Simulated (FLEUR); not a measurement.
**EuSe: one coupling from two orders, and a test**

Can a spin model with one coupling foretell the energy of a further order of EuSe?

Main program and level: FLEUR MaX-R8.1; PBE with U = 6.7 eV, J = 0.7 eV on Eu f; all-electron FLAPW, Dirac cores, scalar-relativistic bands.

### Step 1. The structure

Symmetry: Fm-3m, No. 225, cubic system. The conventional cell has a = 6.191 Å, b = 6.191 Å, c = 6.191 Å, α = 90.00°, β = 90.00°, γ = 90.00°. Nearest to Eu lie 6 Se at 3.10 Å. Nearest to Se lie 6 Eu at 3.10 Å. Farther neighbours and most contacts between anions are not listed.

Coordinates:

```
Eu Se
1.0
     0.00000    3.09550    3.09550
     3.09550    0.00000    3.09550
     3.09550    3.09550    0.00000
Eu Se
1 1
Direct
  0.00000 0.00000 0.00000
  0.50000 0.50000 0.50000
```

### Step 2. The parallel order

All energies count from this run. The U counters the self-interaction that shrinks the moments of a localised shell.

The file n_mmp_mat seeds the f occupations with whole cubic orbitals by Hund's first rule, so that the U acts from the first pass. inpgen writes inp.xml from crystal.txt; cutoffs, mixing, functional, smearing and local orbitals are then set in the file. The k list default-1 (kpts.xml, not shown) is a Γ-centred 6×6×6 mesh; where the ranks do not divide the number of points, some are split in two of half the weight.

inp.xml

```
<?xml version="1.0" encoding="UTF-8" standalone="no"?>
<fleurInput fleurInputVersion="0.39">
   <comment>
      EuSe
   </comment>
   <calculationSetup>
      <cutoffs Kmax="3.6" Gmax="10.8" GmaxXC="10.8" numbands="0"/>
      <scfLoop itmax="130" minDistance="0.0001" maxIterBroyd="15" imix="Anderson" alpha="0.05" precondParam="0.0" spinf="2.0" sdNocoIR="T"/>
      <coreElectrons ctail="T" frcor="F" kcrel="0" coretail_lmax="0"/>
      <xcFunctional name="pbe" relativisticCorrections="F"/>
      <magnetism jspins="2"/>
      <soc l_soc="F" theta="0.0" phi="0.0" spav="F"/>
      <expertModes spex="0" secvar="F"/>
      <geometryOptimization l_f="F" forcealpha="1.0" forcemix="BFGS" epsdisp="0.00001" epsforce="0.00001"/>
      <ldaU l_linMix="F" mixParam="0.05" spinf="1.0"/>
   </calculationSetup>
   <cell>
      <bzIntegration valenceElectrons="33.0" mode="hist" fermiSmearingEnergy="0.00293995">
         <kPointListSelection listName="default-1"/>
         <xi:include xmlns:xi="http://www.w3.org/2001/XInclude" href="kpts.xml"> </xi:include>
      </bzIntegration>
      <xi:include xmlns:xi="http://www.w3.org/2001/XInclude" href="sym.xml"> </xi:include>
      <bulkLattice scale="1.0">
         <bravaisMatrix>
            <row-1>    0.0000000000000000     5.8496472186992996     5.8496472186992996</row-1>
            <row-2>    5.8496472186992996     0.0000000000000000     5.8496472186992996</row-2>
            <row-3>    5.8496472186992996     5.8496472186992996     0.0000000000000000</row-3>
         </bravaisMatrix>
      </bulkLattice>
   </cell>
   <atomSpecies>
      <species name="Europium (7.000" element="Eu" atomicNumber="63">
         <mtSphere radius="2.8" gridPoints="925" logIncrement="0.014"/>
         <atomicCutoffs lmax="10" lnonsphr="8"/>
         <electronConfig flipSpins="F">
            <coreConfig>(1s1/2) (2s1/2) (2p1/2) (2p3/2) (3s1/2) (3p1/2) (3p3/2) (4s1/2) (3d3/2) (3d5/2) (4p1/2) (4p3/2) (4d3/2) (4d5/2)</coreConfig>
            <valenceConfig>(5s1/2) (5p1/2) (5p3/2) (6s1/2) (4f5/2) (4f7/2)</valenceConfig>
            <stateOccupation state="(4f5/2)" spinUp="3.0" spinDown="0.0"/>
            <stateOccupation state="(4f7/2)" spinUp="4.0" spinDown="0.0"/>
         </electronConfig>
         <energyParameters s="6" p="6" d="5" f="4"/>
         <ldaU l="3" U="6.7" J="0.7" l_amf="F"/>
         <lo type="SCLO" l="0" n="5" eDeriv="0"/>
         <lo type="SCLO" l="1" n="5" eDeriv="0"/>
      </species>
      <species name="Selenium (Se)" element="Se" atomicNumber="34">
         <mtSphere radius="2.8" gridPoints="925" logIncrement="0.014"/>
         <atomicCutoffs lmax="10" lnonsphr="8"/>
         <electronConfig flipSpins="F">
            <coreConfig>(1s1/2) (2s1/2) (2p1/2) (2p3/2) (3s1/2) (3p1/2) (3p3/2)</coreConfig>
            <valenceConfig>(4s1/2) (3d3/2) (3d5/2) (4p1/2) (4p3/2)</valenceConfig>
            <stateOccupation state="(4p1/2)" spinUp="0.666667" spinDown="0.666667"/>
            <stateOccupation state="(4p3/2)" spinUp="1.333333" spinDown="1.333333"/>
         </electronConfig>
         <energyParameters s="4" p="4" d="3" f="4"/>
      </species>
   </atomSpecies>
   <atomGroups>
      <atomGroup species="Europium (7.000">
         <relPos label="                   1">.0000000000 .0000000000 .0000000000</relPos>
         <force calculate="T" relaxXYZ="TTT"/>
      </atomGroup>
      <atomGroup species="Selenium (Se)">
         <relPos label="                   2">1.000/2.000 1.000/2.000 1.000/2.000</relPos>
         <force calculate="T" relaxXYZ="TTT"/>
      </atomGroup>
   </atomGroups>
   <output dos="F" band="F" slice="F">
      <bandDOS minEnergy="-.5*Htr" maxEnergy="0.5*Htr" sigma="0.015" storeEVData="T"/>
      <plotting iplot="0" polar="F">
         <plot TwoD="T" vec1="  1.0  0.0  0.0" vec2="  0.0  1.0  0.0" vec3="  0.0  0.0  1.0" zero="  0.0  0.0  0.0" file="plot"/>
      </plotting>
      <moessbauerParams electricFieldGradient="F" isomerShift="F" coreHyperfine="F" valenceHyperfine="F"/>
   </output>
</fleurInput>
```

crystal.txt

```
EuSe
&input film=F cartesian=F /
0.00000000000  3.09550000000  3.09550000000
3.09550000000  0.00000000000  3.09550000000
3.09550000000  3.09550000000  0.00000000000
1.8897261246
1.0 1.0 1.0

2
63 0.00000000000  0.00000000000  0.00000000000 : 7.000
34 0.50000000000  0.50000000000  0.50000000000

&kpt div1=6 div2=6 div3=6 gamma=T /
```

Launch:

```
> OMP_NUM_THREADS=1 inpgen -f crystal.txt > inpgen.log  # inp.xml is then edited as shown
> OMP_NUM_THREADS=1 mpirun -n 4 fleur_MPI > fleur.log
```

The log of the run:

```text
Welcome to FLEUR        (www.flapw.de)
      MaX-Release 8.1          (www.max-centre.eu)

 ========== k-point set info ==========
 Selected k-point list: default-1
 k-point list type: mesh
 6 x 6 x 6
 Number of k points: 16

 [... set-up left out ...]
 Iteration:     1   Distance:       5.02314462 me/bohr^3
 Iteration:     2   Distance:       4.60719610 me/bohr^3
 Iteration:     3   Distance:       2.27424372 me/bohr^3
 Iteration:     4   Distance:       1.06491325 me/bohr^3
 Iteration:     5   Distance:       0.95018677 me/bohr^3
[...]
[... left out ...]
            <freeEnergy value="-13282.8535811054"/>
            <extrapolationTo0K value="-13282.8535811054"/>
         </totalEnergy>
         [... left out ...]
         <ldaUDensityMatrixConvergence>
            <distance spin="1" distance="0.000001"/>
            <distance spin="2" distance="0.000000"/>
         </ldaUDensityMatrixConvergence>
         <densityConvergence units="me/bohr^3">
            <chargeDensity spin="1" distance="0.0000472738"/>
            <chargeDensity spin="2" distance="0.0000453741"/>
            <overallChargeDensity distance="0.0000914741"/>
            <spinDensity distance="0.0000148239"/>
         </densityConvergence>
      </iteration>
```

It took 13 s on 4 MPI ranks of Intel Xeon Platinum 8488C (Sapphire Rapids), shared host; peak memory 0.22 GiB; 52 s of CPU time.

Spin moment in the muffin-tin sphere by atom:

```csv
atom,spin moment in the muffin-tin sphere (μB)
Eu1,6.96
Se2,-0.06
```

This step gave:

* free energy: -361444.8592 eV
* program's band gap on this mesh (in a metal only a level spacing): 1.585 eV
* magnetization: 7 μB
* final state: ferromagnetic, with opposed induced moments

After 16 cycles the largest moment stands at 6.96 μB.

### Step 3. The orders used for the fit

The other orders were run with the same settings, on meshes that hold the same points. Free energies are divided by the number of Eu atoms; q is in fractions of the reciprocal vectors of the first run's cell.

```csv
order,atoms,mesh,free energy (eV),eV per Eu,largest moment (μB)
F +,2,6×6×6,-361444.8592,-361444.8592,6.96
"AF q=(0,0,1/2) +-",4,6×6×3,-722889.7215,-361444.8607,6.97
```

### Step 4. Counting neighbours

With E = −Σ J e_i·e_j over ordered pairs of unit vectors, turning a neighbour from parallel to opposed costs 2J a Eu atom. So an order lies 2 Σ n J over the parallel one, n being the opposed neighbours in each shell.

```csv
shell,distance (Å),neighbours,"opposed in AF q=(0,0,1/2) +-","opposed in AF q=(0,1/2,1/2) +-"
J1,4.38,12,6,8
J2,6.19,6,6,0
```

Only J1 is kept.

### Step 5. Solving

```
2 × 6 × J1 = -1.5 meV    (AF q=(0,0,1/2) +-)
J1 = -0.12 meV
```

### Step 6. The test

The couplings now give the orders that were left out:

```
2 × 8 × (-0.12) = -1.9 meV    (AF q=(0,1/2,1/2) +-)
```

The runs themselves:

```csv
order,atoms,mesh,free energy (eV),eV per Eu,largest moment (μB),over the parallel order (meV),foretold (meV)
"AF q=(0,1/2,1/2) +-",4,6×3×6,-722889.7144,-361444.8572,6.96,+2.0,-1.9
```

### Step 7. One more shell

One try is to add the next shell, though changing moments can also cause the miss. Both differences then fix both couplings, and no order is left for a test.

```
2 × 6 × J1 + 2 × 6 × J2 = -1.5 meV    (AF q=(0,0,1/2) +-)
2 × 8 × J1 = +2.0 meV    (AF q=(0,1/2,1/2) +-)
J1 = +0.12 meV
J2 = -0.25 meV
```

### Step 8. Outcome

```
effective coupling of the reversed pairs, counted on J1 (Eu–Eu at 4.38 Å) : -0.12 meV
largest miss on the orders left out                                       : 3.9 meV
J1 with two shells                                                        : 0.12 meV
J2 with two shells                                                        : -0.25 meV
```

What this shows: The model misses the order left out by 3.9 meV, 196 % of the largest distance from the parallel order, so it fails: these couplings alone don't describe the crystal. With the next shell added the couplings are J1 = +0.12 and J2 = -0.25 meV, untested. The largest moments of the orders differ by 0.13 % of the greatest. One difference fixes one number: it sums all reversed shells and need not be the coupling of the nearest one, even in sign. The f shell is half filled, so the spin-only picture is fair.

[Logs and program files are shortened in this print: banners, set-up blocks, solver, clock and traceback lines can be left out without a mark of their own.]

[Logs are printed without paths, hosts, clocks, repeated set-up lines and the standing remarks that a program may print on its own settings, such as how far it seeks lower states.]

[Hosts, paths, dates, database ids (printed as entryN), source tags and the programs' standing remarks are cut or masked in the printed files.]

[Where a cell is said to come from a database of computed structures, the database is the Materials Project.]
